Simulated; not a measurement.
# The valence band of Tm as photoemission sees it, part 2 of 3

Wanted: projected DOS of Tm, weighted into photoemission and X-ray emission spectra, at several levels of theory.

DFT, PBE, plane-wave PAW, default files, scalar-relativistic (the session's first sound run).

So far: The structure; Self-consistent run, DOS and bands.

In doubt: a part-filled 4f shell, where there is one, can sit in one of many states, so energies may not be the lowest and differences between runs may mislead.

**2. Self-consistent run, DOS and bands (continued)**

Share of each shell in the spectrum's area (%), by photon energy:

| shell | 21.2 eV | 150 eV | 1486.7 eV | 5950 eV | 8047.8 eV |
| --- | --- | --- | --- | --- | --- |
| Tm 5p | 0.0 | 2.6 | 15.3 | 69.3 | 79.6 |
| Tm 5d | 69.4 | 0.1 | 1.1 | 2.0 | 1.7 |
| Tm 4f | 30.2 | 97.3 | 83.5 | 28.1 | 17.8 |

At this lattice the functional leaves a pressure of 3.5 GPa, which widens the bands against the functional's own equilibrium. At the Fermi level the DOS is 24.68 states/eV a cell, and on the broadened curves Tm 4f holds 92 % of the total there.

**3. With spin–orbit coupling**

This step: DFT, PBE, plane-wave PAW, default files, with spin-orbit coupling.

Spin–orbit coupling splits and shifts levels of heavy atoms, so the bands are solved again with spinors.

File input.yaml:

```yaml
crystal:
  lattice:
    - [3.5375, 0.0, 0.0]
    - [-1.76875, 3.0635648659, 0.0]
    - [0.0, 0.0, 5.5546]
  atoms:
    - { symbol: Tm, position: [0.6666666667, 0.3333333333, 0.75], spin: 2.0, spin_axis: [0, 0, 1] }
    - { symbol: Tm, position: [0.3333333333, 0.6666666667, 0.25], spin: 2.0, spin_axis: [0, 0, 1] }
magnetization:
  noncollinear: true
  spin_orbit: true
kpoints:
  mp_grid: { grid: [12, 12, 8] }
  band_path:
    path:
      - [[0.0, 0.0, 0.0], [0.5, 0.0, 0.0], [0.333333, 0.333333, 0.0], [0.0, 0.0, 0.0], [0.0, 0.0, 0.5], [0.5, 0.0, 0.5], [0.333333, 0.333333, 0.5], [0.0, 0.0, 0.5]]
      - [[0.5, 0.0, 0.5], [0.5, 0.0, 0.0]]
      - [[0.333333, 0.333333, 0.5], [0.333333, 0.333333, 0.0]]
    npoints: 10
scf:
  occupations: { method: fermi_dirac, width: 0.05 }
  n_extra_bands: 16
hamiltonian:
  xc: pbe
  pseudopotentials: { kind: paw_fr }
output:
  forces: true
  stress: true
  dos:
    projected: true
    de: 0.05
    e_range: [-30, 12]
    nscf_kmesh: { grid: [24, 24, 12] }
    method: { smearing: { sigma: 0.08, scheme: gaussian } }
  fatbands: true
```

The run is started by

```
$ dft run input.yaml --threads 2 --pin off --max-ram 4096MiB --backend cpu --events-out ev --progress --plain --runs-dir out
```

Numbers of over 12 decimals in the logs are rounded to 6 here.

The log of the run:

```text
Warning: output.stress: scf.convergence.dr2_threshold = 1e-7 eV (the SCF's general default) is looser than the 2e-10 eV advised for a printed stress (1e-10 eV for each atom of the cell: 2). What an SCF threshold leaves in a stress goes as its square root, and in the free energy as the threshold itself, and one threshold admits the most on a small cell: [figures from the program's tests cut] Set scf.convergence.dr2_threshold to 2e-10 eV or tighter. The threshold is an SCF's pass mark: one that does not reach it within its budget of iterations ends unconverged, or closes short of it on a stop that the run arms, and scf.convergence.dr2_threshold's page says what that costs each kind of run
[...]
Crystal: 2 atoms, lattice volume = 60.197 Å³
Basis set: ecut = 420 eV, 1141 PW (Γ), exchange–correlation on 48×48×80 points (8 copies of the dense FFT grid, shifted against one another)
Bands: 62, of which v1, the nominal top of the filled ones, is band 46 counted from 1 (45 counted from 0)
Symmetry: 12 space group operations + 12 with time reversal
[...]
k-points: 95 of 1152 (time reversal used)
Projection manifold: j_resolved (fully-relativistic pseudo-atomic orbitals)
[...]
Starting moments: Σ|m| = 4 μB on 2 of 2 sites
[...]
SCF iter   1: F=—  HF=-25853.572485 eV  |F-HF|=—  |Δ(HF+E_count)|=         —  Δρ=4.68e-2  dr2=4.09e-1  dr2_m=3.41e-1  ethr=3.10e-3  |M|=2.78e0 ∫|m|=2.80e0 μB  |m|>n=0.0e0 m-floor=0.0e0 τ_xc=0.0e0 mc-row=0.0e0  β_m=0.30  ⟨swp⟩=6.9  Hψ=31347  notcnv=0  defer=30
[...]
spin=Noncollinear: Kerker preconditioning applied to the charge; magnetization (m_x, m_y, m_z) channels mix plain (no charge-response kernel on spin).
SCF iter   2: F=—  HF=-25853.279254 eV  |F-HF|=—  |Δ(HF+E_count)|=   2.93e-1  Δρ=3.44e-2  dr2=1.11e-1  dr2_m=1.86e-1  ethr=8.90e-4  |M|=2.67e0 ∫|m|=2.70e0 μB  |m|>n=0.0e0 m-floor=0.0e0 τ_xc=1.2e-3 mc-row=0.0e0  β_m=0.54  ⟨swp⟩=3.1  Hψ=12615  notcnv=0  defer=302
[...]
SCF iter  22: F=-25853.444350 eV  HF=-25853.444350 eV  |F-HF|=8.22e-8  |Δ(HF+E_count)|=   4.95e-8  Δρ=1.43e-5  dr2=6.50e-8  dr2_m=6.35e-9  ethr=2.17e-10  |M|=1.85e0 ∫|m|=2.10e0 μB  |m|>n=0.0e0 m-floor=0.0e0 τ_xc=2.0e-3 mc-row=0.0e0  ⟨swp⟩=14.7  Hψ=33098  notcnv=0
SCF 1 converged in 22 iterations: F = -25853.444350 eV  dr2 = 6.50e-8
[...]
NSCF: frozen V_eff on 93 k-points
[...]
SCF converged after 22 iterations
Magnetization: |M| = 1.8489 μB,  M = (+0.0000, -0.0000, +1.8489) μB
Absolute magnetization: 2.3485 μB (∫|m|, with the PAW one-centre terms)
  site 0: m = (-0.0000, +0.0000, +0.9410) μB, |m| = 0.9410 μB  (R = 1.42 Å)
  site 1: m = (-0.0000, +0.0000, +0.9410) μB, |m| = 0.9410 μB  (R = 1.42 Å)
Free energy (F): -25853.444350 eV
[...]
Internal energy: -25853.334052 eV  (E = F + TS)
E sigma→0 (E₀):  -25853.389201 eV
Entropy (-TS):   -0.110298 eV (-55.149 meV/atom)
Fermi energy:    12.574863 eV
[...]
--- Stress (GPa, compression-positive) ---
        2.446572       0.000000       0.000000
        0.000000       2.446572       0.000000
        0.000000       0.000000       4.810804
  P = ⅓ Tr σ = 3.2346 GPa (32.346 kbar)
--- Band table (eV; the first three rows and the last of 95) ---
  k-point 0: bands = [... 42 lower, 12.3241, 12.3776, 12.5448, 12.5698, 12.6777, 12.7368, 13.7818, 13.8016, ... 12 higher]
  k-point 1: bands = [... 42 lower, 12.3258, 12.3815, 12.5463, 12.5656, 12.6814, 12.7372, 13.7397, 13.7660, ... 12 higher]
  k-point 2: bands = [... 42 lower, 12.3341, 12.3872, 12.5504, 12.5602, 12.6917, 12.7367, 13.7289, 13.7682, ... 12 higher]
  k-point 94: bands = [... 42 lower, 12.5042, 12.5202, 12.5223, 12.6613, 12.7225, 12.7377, 12.7420, 12.7671, ... 12 higher]
```

Elapsed: 13 min, on 2 threads of Arm Neoverse V1, shared host; peak memory 1.5 GiB.

Numbers from this step:

| Property | Result |
| --- | --- |
| free energy | -25853.4444 eV |
| energy at zero smearing | -25853.3892 eV |
| smearing term TS | 0.1103 eV |
| Fermi energy | 12.57 eV |
| magnetization | 1.849 μB |
| absolute magnetization | 2.349 μB |
| symmetry operations | 12 |
| pressure | 3.235 GPa |
| DOS at the Fermi level | 13.74 states/eV/cell |

The electronic bands at the labelled points (eV, zero at the Fermi level; # counts the bands kept):

| point | #27 | #28 | #29 | #30 | #31 | #32 | #33 | #34 |
| --- | --- | --- | --- | --- | --- | --- | --- | --- |
| Γ | -0.25 | -0.20 | -0.03 | -0.01 | 0.10 | 0.16 | 1.21 | 1.23 |
| halfway | -0.25 | -0.21 | -0.10 | -0.02 | 0.12 | 0.15 | 0.34 | 0.35 |
| M | -0.32 | -0.23 | -0.22 | -0.19 | -0.09 | 0.00 | 0.09 | 0.14 |
| halfway | -0.31 | -0.22 | -0.20 | -0.15 | -0.09 | 0.01 | 0.06 | 0.09 |
| K | -0.24 | -0.23 | -0.20 | -0.18 | -0.17 | -0.04 | 0.02 | 0.02 |
| halfway | -0.24 | -0.21 | -0.12 | -0.02 | 0.11 | 0.15 | 0.24 | 0.25 |
| Γ | -0.25 | -0.20 | -0.03 | -0.01 | 0.10 | 0.16 | 1.21 | 1.23 |
| halfway | -0.24 | -0.19 | -0.02 | -0.01 | 0.12 | 0.16 | 1.15 | 1.19 |
| A | -0.20 | -0.20 | -0.02 | -0.02 | 0.15 | 0.15 | 1.67 | 1.67 |
| halfway | -0.23 | -0.23 | -0.05 | -0.05 | 0.12 | 0.12 | 0.98 | 0.98 |
| L | -0.24 | -0.24 | -0.01 | -0.01 | 0.09 | 0.09 | 0.59 | 0.59 |
| halfway | -0.24 | -0.24 | -0.02 | 0.01 | 0.07 | 0.09 | 0.68 | 0.72 |
| H | -0.07 | -0.05 | -0.05 | 0.09 | 0.15 | 0.16 | 0.17 | 0.19 |
| halfway | -0.24 | -0.23 | -0.06 | -0.05 | 0.10 | 0.12 | 0.85 | 0.91 |
| A | -0.20 | -0.20 | -0.02 | -0.02 | 0.15 | 0.15 | 1.67 | 1.67 |
| jump to L | -0.24 | -0.24 | -0.01 | -0.01 | 0.09 | 0.09 | 0.59 | 0.59 |
| halfway | -0.24 | -0.23 | -0.03 | -0.03 | 0.06 | 0.06 | 0.14 | 0.17 |
| M | -0.32 | -0.23 | -0.22 | -0.19 | -0.09 | 0.00 | 0.09 | 0.14 |
| jump to H | -0.07 | -0.05 | -0.05 | 0.09 | 0.15 | 0.16 | 0.17 | 0.19 |
| halfway | -0.20 | -0.16 | -0.14 | -0.12 | 0.01 | 0.03 | 0.05 | 0.05 |
| K | -0.24 | -0.23 | -0.20 | -0.18 | -0.17 | -0.04 | 0.02 | 0.02 |

Of the projections kept (Tm s, Tm d, Tm f, not projected), the largest for each band there; the rest of the weight can lie on other orbitals:

| point | #27 | #28 | #29 | #30 | #31 | #32 | #33 | #34 |
| --- | --- | --- | --- | --- | --- | --- | --- | --- |
| Γ | Tm f 0.98 | Tm f 1.00 | Tm f 1.00 | Tm f 1.00 | Tm f 1.00 | Tm f 0.99 | not projected 0.98 | not projected 0.99 |
| M | Tm f 0.99 | Tm f 0.71 | Tm f 0.99 | Tm f 0.93 | Tm f 0.74 | Tm f 1.00 | Tm f 0.99 | Tm f 0.96 |
| K | Tm f 0.99 | Tm f 0.90 | Tm d 0.70 | Tm d 0.93 | Tm d 0.76 | Tm d 0.57 | Tm f 0.99 | Tm f 0.96 |
| Γ | Tm f 0.98 | Tm f 1.00 | Tm f 1.00 | Tm f 1.00 | Tm f 1.00 | Tm f 0.99 | not projected 0.98 | not projected 0.99 |
| A | Tm f 0.99 | Tm f 0.99 | Tm f 1.00 | Tm f 1.00 | Tm f 1.00 | Tm f 1.00 | Tm d 0.61 | Tm d 0.61 |
| L | Tm f 0.97 | Tm f 0.97 | Tm f 0.98 | Tm f 0.98 | Tm f 0.99 | Tm f 0.99 | Tm d 0.83 | Tm d 0.83 |

The DOS has structure finer than the step of the table below, so its rows give means over 1 eV, whole bins alone (the curve runs from -29.6 to 3.48 eV). Peaks (eV: height): total -2.0: 28.3, -1.7: 19.3, -0.8: 16.7, -0.3: 17.2; Tm 4f -2.0: 27.0, -1.7: 17.7, -0.8: 15.1, -0.3: 15.3; Tm 5d 0.7: 3.14, 2.0: 3.50, 3.1: 2.99; Tm 6s -3.5: 0.303, -2.6: 0.357, -1.8: 0.393, 1.9: 0.307; Tm 6p* 0.7: 0.204, 2.0: 0.383.

* holds the states left over by the projection beside any projected weight of its own. Table of DOS by E, zero at the Fermi level; means over each step; values in states/eV/cell:

| E (eV) | total | Tm 4f | Tm 5d | Tm 6s | Tm 6p* | Tm 5p |
| --- | --- | --- | --- | --- | --- | --- |
| -29 | 0 | 0 | 0 | 0 | 0 | 0 |
| -28 | 3.88 | 7.3e-4 | 0.0468 | 0.00971 | 0 | 3.82 |
| -27 | 0.120 | 0 | 5.9e-4 | 5.4e-4 | 0 | 0.118 |
| -26 | 0 | 0 | 0 | 0 | 0 | 0 |
| -25 | 0 | 0 | 0 | 0 | 0 | 0 |
| -24 | 0 | 0 | 0 | 0 | 0 | 0 |
| -23 | 0.00420 | 0 | 1.3e-4 | 8.4e-6 | 0 | 0.00406 |
| -22 | 7.90 | 0.00218 | 0.138 | 0.0332 | 0 | 7.73 |
| -21 | 0.0924 | 0 | 3.2e-4 | 1.6e-4 | 0 | 0.0919 |
| -20 | 0 | 0 | 0 | 0 | 0 | 0 |
| -19 | 0 | 0 | 0 | 0 | 0 | 0 |
| -18 | 0 | 0 | 0 | 0 | 0 | 0 |
| -17 | 0 | 0 | 0 | 0 | 0 | 0 |
| -16 | 0 | 0 | 0 | 0 | 0 | 0 |
| -15 | 0 | 0 | 0 | 0 | 0 | 0 |
| -14 | 0 | 0 | 0 | 0 | 0 | 0 |
| -13 | 0 | 0 | 0 | 0 | 0 | 0 |
| -12 | 0 | 0 | 0 | 0 | 0 | 0 |
| -11 | 0 | 0 | 0 | 0 | 0 | 0 |
| -10 | 0 | 0 | 0 | 0 | 0 | 0 |
| -9 | 0 | 0 | 0 | 0 | 0 | 0 |
| -8 | 0 | 0 | 0 | 0 | 0 | 0 |
| -7 | 0 | 0 | 0 | 0 | 0 | 0 |
| -6 | 1.4e-4 | 0 | 0 | 1.4e-4 | 0 | 0 |
| -5 | 0.128 | 0 | 0.00887 | 0.118 | 0.00178 | 0 |
| -4 | 0.321 | 2.9e-4 | 0.0781 | 0.233 | 0.00906 | 0 |
| -3 | 0.564 | 0.00522 | 0.245 | 0.295 | 0.0199 | 0 |
| -2 | 11.3 | 10.1 | 0.830 | 0.331 | 0.0400 | 0 |
| -1 | 10.8 | 9.27 | 1.32 | 0.183 | 0.0477 | 0 |
| 0 | 10.7 | 8.42 | 2.09 | 0.0921 | 0.0903 | 0 |
| 1 | 2.26 | 0.127 | 1.91 | 0.102 | 0.119 | 0 |
| 2 | 3.22 | 0.0385 | 2.78 | 0.213 | 0.191 | 0 |

Side by side:

| quantity | this run | base run | difference |
| --- | --- | --- | --- |
| DOS at the Fermi level (states/eV/cell) | 13.735 | 24.684 | -10.9 |

**4. Antiparallel moments**

This step: DFT, PBE, plane-wave PAW, default files, scalar-relativistic.

The spectrum can hang on the magnetic order, so an antiparallel start is tried.

File input.yaml:

```yaml
crystal:
  lattice:
    - [3.5375, 0.0, 0.0]
    - [-1.76875, 3.0635648659, 0.0]
    - [0.0, 0.0, 5.5546]
  atoms:
    - { symbol: Tm, position: [0.6666666667, 0.3333333333, 0.75], spin: 2.0 }
    - { symbol: Tm, position: [0.3333333333, 0.6666666667, 0.25], spin: -2.0 }
magnetization:
  spin_polarized: true
kpoints:
  mp_grid: { grid: [12, 12, 8] }
  band_path:
    path:
      - [[0.0, 0.0, 0.0], [0.5, 0.0, 0.0], [0.333333, 0.333333, 0.0], [0.0, 0.0, 0.0], [0.0, 0.0, 0.5], [0.5, 0.0, 0.5], [0.333333, 0.333333, 0.5], [0.0, 0.0, 0.5]]
      - [[0.5, 0.0, 0.5], [0.5, 0.0, 0.0]]
      - [[0.333333, 0.333333, 0.5], [0.333333, 0.333333, 0.0]]
    npoints: 10
scf:
  occupations: { method: fermi_dirac, width: 0.05 }
  n_extra_bands: 8
hamiltonian:
  xc: pbe
  pseudopotentials: { kind: paw }
output:
  forces: true
  stress: true
  dos:
    projected: true
    de: 0.05
    e_range: [-30, 12]
    nscf_kmesh: { grid: [24, 24, 12] }
  fatbands: true
```

The log of the run:

```text
Tm: projections on atomic orbitals take those of the free atom [Kr 4d10] 4f13 5s2 5p6 5d0 6s2, of charge +0.00 (hamiltonian.pseudopotentials.projection_atoms); the dataset's partial waves leave at most 2.0e-4 of an orbital's norm unspanned inside its sphere
scf.n_extra_bands = 8 over 23 filled bands (N_el = 46.0): the run solves 31 bands
Engine: dft, aarch64-unknown-linux-gnu
Pseudopotentials: kind: paw
Pseudopotential: Tm, paw, valence charge 23, recommended cutoff 420 eV (normal), Tm.paw
Functional definition: PBE
  parameter kappa = 0.804
  parameter beta = 0.066725
  exchange = pbe_x(kappa = kappa, mu = beta*pi^2/3)
  correlation = pbe_c(beta = beta)
Crystal: 2 atoms, lattice volume = 60.197 Å³
Basis set: ecut = 420 eV, 1141 PW (Γ), exchange–correlation on 48×48×80 points (8 copies of the dense FFT grid, shifted against one another)
Bands: 31, of which v1, the nominal top of the filled ones, is band 23 counted from 1 (22 counted from 0)
Symmetry: 12 space group operations
Space group: P-6m2 (ITA 187), of the structure as read, at distance tolerance 3.9e-5 Å
Magnetic group: BNS 194.267 (UNI 1497), of the structure as read, at distance tolerance 3.9e-5 Å
k-points: 95 of 1152 (time reversal used)
Non-local potential: Tm, projectors of the file, l = 0: 3, l = 1: 2, l = 2: 2, l = 3: 3
PAW form: soft (Blöchl's): semilocal exchange-correlation on the pseudo side does not see the compensation charge
PAW one-centre angular grid: Tm, 590 points (default); XC on 64 Gauss nodes
Initial density: superposition of atomic densities (chi_scale 0.1, normalization cell)
Starting moments: Σ|m| = 4 μB on 2 of 2 sites
Starting magnetic order: antiferromagnet; an inversion exchanges its spin sublattices: spin-degenerate at every k-point
Initial wavefunctions: pseudopotential atomic-orbital guess
Functional: x = pbe(κ = 0.804, μ = 0.219515), c = pbe(β = 0.066725)
SCF iter   1: F=—  HF=-25822.868473 eV  |F-HF|=—  |Δ(HF+E_count)|=         —  Δρ=1.82e-2 (↑1.82e-2 ↓1.82e-2)  dr2=3.20e-1  dr2_m=8.51e-2  M=0.000 μB ∫|m|=2.957 μB  β_m=0.30  ethr=3.10e-3  ⟨swp⟩=5.4  Hψ=24685  notcnv=0  defer=12
Mixer restart at iter 1: flushing history
preconditioner: auto → Kerker (q_TF=auto, 2.609 Å⁻¹)  [metal: Δε(μ)=0.003 eV  Ē_g=9.616 eV  σ=0.050 eV  W_gap=0.01  n_scr=22 (ndim 8)  ℏωp=31.0 eV  f_vac=0.000  D(μ)=34.41/eV (n_scr^D=1084)]
spin=Collinear: Kerker preconditioning applied to the charge; magnetization (m = ρ↑ − ρ↓) channel mixes plain (no charge-response kernel on spin).
SCF iter   2: F=—  HF=-25822.880132 eV  |F-HF|=—  |Δ(HF+E_count)|=   1.17e-2  Δρ=1.15e-2 (↑1.15e-2 ↓1.15e-2)  dr2=7.30e-2  dr2_m=5.72e-2  M=0.000 μB ∫|m|=2.893 μB  β_m=0.44  ethr=6.95e-4  ⟨swp⟩=3.0  Hψ=13656  notcnv=0  defer=176
SCF iter   3: F=—  HF=-25822.859379 eV  |F-HF|=—  |Δ(HF+E_count)|=   2.08e-2  Δρ=6.80e-3 (↑6.79e-3 ↓6.80e-3)  dr2=3.91e-2  dr2_m=1.78e-2  M=0.000 μB ∫|m|=2.814 μB  β_m=0.51  ethr=1.59e-4  ⟨swp⟩=3.0  Hψ=10862  notcnv=0  defer=176
SCF iter   4: F=—  HF=-25823.030326 eV  |F-HF|=—  |Δ(HF+E_count)|=   1.71e-1  Δρ=4.29e-3 (↑4.29e-3 ↓4.28e-3)  dr2=1.38e-2  dr2_m=3.90e-3  M=0.000 μB ∫|m|=2.689 μB  β_m=0.76  ethr=8.49e-5  ⟨swp⟩=2.4  Hψ=11303  notcnv=0  defer=176
SCF iter   5: F=—  HF=-25823.013935 eV  |F-HF|=—  |Δ(HF+E_count)|=   1.64e-2  Δρ=4.47e-3 (↑4.46e-3 ↓4.47e-3)  dr2=1.78e-2  dr2_m=4.79e-3  M=-0.000 μB ∫|m|=2.607 μB  β_m=0.65  ethr=2.99e-5  ⟨swp⟩=2.0  Hψ=12406  notcnv=0  defer=176
SCF iter   6: F=—  HF=-25822.885175 eV  |F-HF|=—  |Δ(HF+E_count)|=   1.29e-1  Δρ=1.43e-3 (↑1.43e-3 ↓1.33e-3)  dr2=1.60e-3  dr2_m=5.27e-4  M=0.000 μB ∫|m|=2.555 μB  β_m=0.76  ethr=2.99e-5  ⟨swp⟩=3.0  Hψ=12672  notcnv=0  defer=204
SCF iter   7: F=—  HF=-25822.870473 eV  |F-HF|=—  |Δ(HF+E_count)|=         —  Δρ=6.37e-3 (↑6.37e-3 ↓6.25e-3)  dr2=5.99e-3  dr2_m=1.23e-2  M=-0.000 μB ∫|m|=2.596 μB  β_m=0.76  ethr=3.48e-6  ⟨swp⟩=3.2  Hψ=16420  notcnv=0  defer=197
Mixer restart at iter 7: flushing history
SCF iter   8: F=—  HF=-25822.987053 eV  |F-HF|=—  |Δ(HF+E_count)|=         —  Δρ=3.18e-2 (↑2.17e-2 ↓3.18e-2)  dr2=7.85e-1  dr2_m=2.04e-1  M=0.343 μB ∫|m|=2.664 μB  β_m=0.76  ethr=3.48e-6  ⟨swp⟩=3.0  Hψ=15441  notcnv=0  defer=198
[...]
SCF 1 converged in 26 iterations: F = -25823.007526 eV  dr2 = 9.99e-10
[...]
Symmetry: 2 space group operations
k-points: 320 of 1152 (time reversal used)
[...]
spin=Collinear: Kerker preconditioning applied to the charge; magnetization (m = ρ↑ − ρ↓) channel mixes plain (no charge-response kernel on spin).
[...]
iteration 7: the lowest order of the open f orbitals that was found in this iteration's bands is taken; the next order that was found lies 12 meV over it there
[...]
SCF 2 converged in 37 iterations: F = -25823.039074 eV  dr2 = 1.74e-8
Symmetry: 1 space group operations
k-points: 580 of 1152 (time reversal used)
[...]
Starting moments: Σ|m| = 4 μB on 2 of 2 sites; this step starts from the density that it was given
[...]
eigensolver tolerance schedule: the retry pair's looser diagonalisation over-reported the residual by 267.78 of it (diagonalisation noise at an unbounded share of the residual, at the tolerance the schedule requests for it); recorded, not acted on — ethr = c·dr2/N_el stays at c = 1.0e-1
[...]
spin=Collinear: Kerker preconditioning applied to the charge; magnetization (m = ρ↑ − ρ↓) channel mixes plain (no charge-response kernel on spin).
[...]
SCF 3 converged in 9 iterations: F = -25823.039074 eV  dr2 = 6.14e-9
[...]
NSCF: frozen V_eff on 93 k-points
NSCF: frozen V_eff on 1814 k-points
```

Elapsed: 16 min, on 2 threads; peak memory 2.7 GiB.

The run was cut off at the time limit after its SCF cycle had converged; no result of it is taken.

(Continued in part 3 of 3.)

[Logs are printed without paths, hosts, clocks, repeated set-up lines and the standing remarks that a program may print on its own settings, such as how far it seeks lower states.]

[Hosts, paths, dates, database ids (printed as entryN), source tags and the programs' standing remarks are cut or masked in the printed files.]

[Maps of the electrostatic potential energy from the program leave out the sawtooth potential of an applied field or a dipole correction, so their vacuum need not be flat; work functions include it.]

[Peak lists hold at most the 14 tallest peaks of each spectrum; further lines can be left out.]
